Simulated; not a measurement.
# Monolayer GeS, strain -1 %: surface electronic structure, part 3 of 3

How far below the vacuum do the levels of monolayer GeS, strain -1 % lie, and where along the normal do they sit?

DFT, PBEsol, plane-wave PAW, scalar-relativistic; PAW set soft_1.

So far: Starting point; The crystal that the slab is cut from; Relaxing the atoms; Bands by layer.

## 4. Bands by layer (continued)

From the valence-band maximum. Table of planar mean, electrostatic potential by z:

z (Å), planar mean, electrostatic potential (eV) and a bar from the least value:
```
        0       4.77 ##############################
        1       4.77 ##############################
        2       4.77 ##############################
        3       4.77 ##############################
        4       4.77 ##############################
        5       4.75 ##############################
        6       4.36 #############################
        7      -2.43 ##############
        8      -8.11 ##
        9       1.02 ######################
       10      -9.12 
       11       1.60 #######################
       12       4.61 ##############################
       13       4.76 ##############################
       14       4.77 ##############################
       15       4.77 ##############################
       16       4.77 ##############################
       17       4.77 ##############################
```

The intensity has structure finer than the step of the table below, so its rows give means over 2 eV, whole bins alone (the curve runs from -26.1 to 1.46 eV). Peaks (eV: height): Ge K-beta valence -12.9: 30.2, -3.3: 100.0; Ge K-beta valence, E along x -12.7: 33.0, -3.4: 104; Ge K-beta valence, E along y -13.0: 30.2, -3.3: 99.2; Ge K-beta valence, E along z -12.9: 27.5, -1.1: 116; Ge L3-N1 -7.9: 99.9, -0.9: 45.2.

Shapes are the site's partial DOS without matrix elements, which overweights lines from ligand s bands. Table of intensity by emission energy less the core level's binding energy, zero at the valence-band maximum; means over each step; 7 of 10 lines; values in % of the unpolarised maximum:

```tsv
emission energy less the core level's binding energy (eV)	Ge K-beta valence	Ge K-beta valence, E along x	Ge K-beta valence, E along y	Ge K-beta valence, E along z	Ge L3-N1	S K-beta	S K-beta, E along x
-24	1.06	1.07	1.08	1.04	0.397	0.400	0.398
-22	1.39	1.39	1.41	1.36	0.540	0.262	0.261
-20	2.01	2.02	2.05	1.97	0.804	0.282	0.281
-18	3.43	3.44	3.49	3.37	1.41	0.377	0.375
-16	8.06	7.95	8.18	8.04	4.01	0.629	0.611
-14	22.7	23.4	23.2	21.6	15.4	1.69	1.61
-12	24.0	26.8	23.4	21.8	12.4	1.97	1.96
-10	12.8	13.8	13.2	11.4	17.7	4.29	4.63
-8	17.9	18.8	19.9	15.0	80.7	21.7	23.5
-6	37.7	41.6	41.7	29.9	36.5	21.4	22.6
-4	88.8	94.4	90.5	81.6	19.2	74.2	72.3
-2	91.1	74.6	92.4	106	27.6	87.0	88.1
0	51.4	26.6	50.7	76.7	25.1	35.8	27.2
```

Shapes are the site's partial DOS without matrix elements, which overweights lines from ligand s bands. Emission peaks, by row:

```tsv
line	energy (eV)	height (%)
Ge K-beta valence	-12.91	30.18
Ge K-beta valence	-3.313	100
Ge K-beta valence, E along x	-12.76	32.99
Ge K-beta valence, E along x	-3.463	103.9
Ge K-beta valence, E along y	-13.01	30.27
Ge K-beta valence, E along y	-3.363	99.24
Ge K-beta valence, E along z	-12.96	27.46
Ge K-beta valence, E along z	-1.163	116.2
Ge L3-N1	-13.36	18.64
Ge L3-N1	-7.913	100
Ge L3-N1	-0.9625	45.23
S K-beta	-7.863	26.94
S K-beta	-2.563	100
S K-beta, E along x	-7.863	29.09
S K-beta, E along x	-2.463	96.23
S K-beta, E along y	-7.863	26.27
S K-beta, E along y	-2.563	99.17
S K-beta, E along z	-7.863	25.44
S K-beta, E along z	-2.713	105.4
S L2,3	-12.66	100
S L2,3	-7.463	13.7
```

Recipe: projected DOS times atomic cross section and asymmetry factor (unpolarised light, 60° from the beam), occupied states only, Fermi edge at 300 K, a Lorentzian width of 0.2 eV growing by 0.05 eV per eV of binding energy, and a resolution of 0.45 eV. Each atom is damped by exp[−depth/(λ cos θ)], θ = 45° from the normal, λ from the universal curve. Curves are cut 10 eV under the photon energy, above any shell that the free atom's threshold puts out of reach, or at the lower edge of the window: 11.2 eV at 21.2 eV, 26.2 eV at 40.8 eV, 26.2 eV at 60 eV, 26.2 eV at 1486.7 eV and 26.2 eV at 5950 eV. Matrix elements of the solid and inelastic losses aren't modelled, nor non-dipole terms, which matter above 3 keV.

Share of each shell in the spectrum's area (%), by photon energy:

```tsv
shell	21.2 eV	40.8 eV	60 eV	1486.7 eV	5950 eV
Ge 4s	0.1	5.4	2.7	6.1	31.2
Ge 4p	20.2	4.4	0.8	3.1	6.4
Ge 3d	0.0	57.3	75.6	78.5	36.0
S 3s	0.0	13.1	6.4	7.5	22.5
S 3p	79.7	19.7	14.6	4.8	4.0
```

Regions along c: top from 10.1 to 14.1 Å, middle from 8.2 to 9.4 Å. The top region's edge passes close to a layer, so the weights are only a guide.

States with weight above 0.08 nearest the zero at X of the zone, within the window kept, -7.3 to 3.9 eV (levels that the program groups as degenerate share a row):

```tsv
E (eV)	weight, total	weight, top	weight, middle
-3.30	2.00	0.42	0.57
-2.40	2.00	0.44	0.47
-1.06	2.00	0.55	0.38
1.69	2.00	0.55	0.25
2.46	2.00	0.50	0.29
3.72	2.00	0.60	0.28
```

States with weight above 0.08 nearest the zero at Γ of the zone, within the window kept, -7.3 to 3.9 eV (levels that the program groups as degenerate share a row):

```tsv
E (eV)	weight, total	weight, top	weight, middle
-4.96	1.00	0.28	0.22
-4.38	1.00	0.32	0.17
-3.91	1.00	0.18	0.25
-3.13	1.00	0.17	0.22
-1.93	1.00	0.27	0.09
-1.66	1.00	0.23	0.10
-0.16	1.00	0.33	0.21
1.58	1.00	0.33	0.14
2.84	1.00	0.19	0.25
3.72	1.00	0.24	0.16
```

States with weight above 0.08 nearest the zero at Y of the zone, within the window kept, -7.3 to 3.9 eV (levels that the program groups as degenerate share a row):

```tsv
E (eV)	weight, total	weight, top	weight, middle
-2.81	2.00	0.59	0.57
-2.08	2.00	0.37	0.36
-0.33	2.00	0.43	0.46
2.31	2.00	0.56	0.22
3.49	2.00	0.49	0.28
3.59	2.00	0.60	0.28
```

States with weight above 0.08 nearest the zero at S of the zone, within the window kept, -7.3 to 3.9 eV (levels that the program groups as degenerate share a row):

```tsv
E (eV)	weight, total	weight, top	weight, middle
-4.82	2.00	0.42	0.45
-3.95	2.00	0.49	0.32
-1.51	2.00	0.67	0.38
3.52	2.00	0.59	0.43
```

The largest force component on a free atom is 0.044 eV/Å, a little over the usual target of 0.03 eV/Å.

## 5. Results

| Item | Value |
| --- | --- |
| ionisation potential | 4.77 eV |
| electron affinity (Kohn–Sham) | 3.50 eV |

In words: The valence top of monolayer GeS, strain -1 % lies 4.77 eV below the vacuum and the lowest empty level 3.50 eV. The gap on the path is indirect, from a point between Γ and Y to a point between X and Γ. The scalar-relativistic gap is 0.21 eV wider than in the crystal as given, the usual direction, since the bands that disperse along the stacking narrow in few sheets; relaxation of the sheet may add to it. At 21.2 eV the valence spectrum has its highest listed peaks within 10.8 eV at 1.1 eV (S 3p), 2.6 eV (S 3p), 3.7 eV (S 3p) and 8.0 eV (S 3p). At 1486.7 eV the valence spectrum has its highest listed peaks within 13 eV at 1.0 eV (mixed, Ge 4s leading), 2.6 eV (S 3p), 3.7 eV (mixed, S 3p leading), 8.0 eV (Ge 4s) and 12.7 eV (S 3s), and the deeper Ge 3d line at 24.2 eV is higher still (without the spin–orbit splitting that a measurement shows). The shell named is the one with most of the intensity, cross sections included, not always the one with most states there. In the main run, from 1486.7 eV towards hard X-rays the Ge 4s share grows by 25 points, as its cross section falls more slowly with photon energy than those of the shells it gains on. The strain counts from the parent's lattice, not from this functional's own. Where the k-mesh misses a band edge that the path finds, ionisation potential and affinity are moved to the path's edges (step: bands). Semilocal functionals put filled localised shells such as Ge 3d too near the top of the filled states. The affinity uses the Kohn–Sham gap, which is too small, so the true affinity is lower and the true ionisation potential usually higher.

Wall times of the underlying runs (GeS, cutoff 420 eV), all on 4 threads of Intel Xeon 6975P-C (Granite Rapids), shared host:

| run | level | atoms | k-mesh | dense mesh | wall time |
| --- | --- | --- | --- | --- | --- |
| SCF and DOS | PBEsol | 8 | 4×8×6 | 4×12×10 | 10 s |
| relaxation of atoms | PBEsol+D3(BJ) | 4 | 6×6×1 | – | 4.6 s |
| SCF, states at listed k-points and DOS | PBEsol | 4 | 8×6×1 | – | 5.8 s |

[Logs are printed without paths, hosts, clocks, repeated set-up lines and the standing remarks that a program may print on its own settings, such as how far it seeks lower states.]

[Hosts, paths, dates, database ids (printed as entryN), source tags and the programs' standing remarks are cut or masked in the printed files.]

[Maps of the electrostatic potential energy from the program leave out the sawtooth potential of an applied field or a dipole correction, so their vacuum need not be flat; work functions include it.]
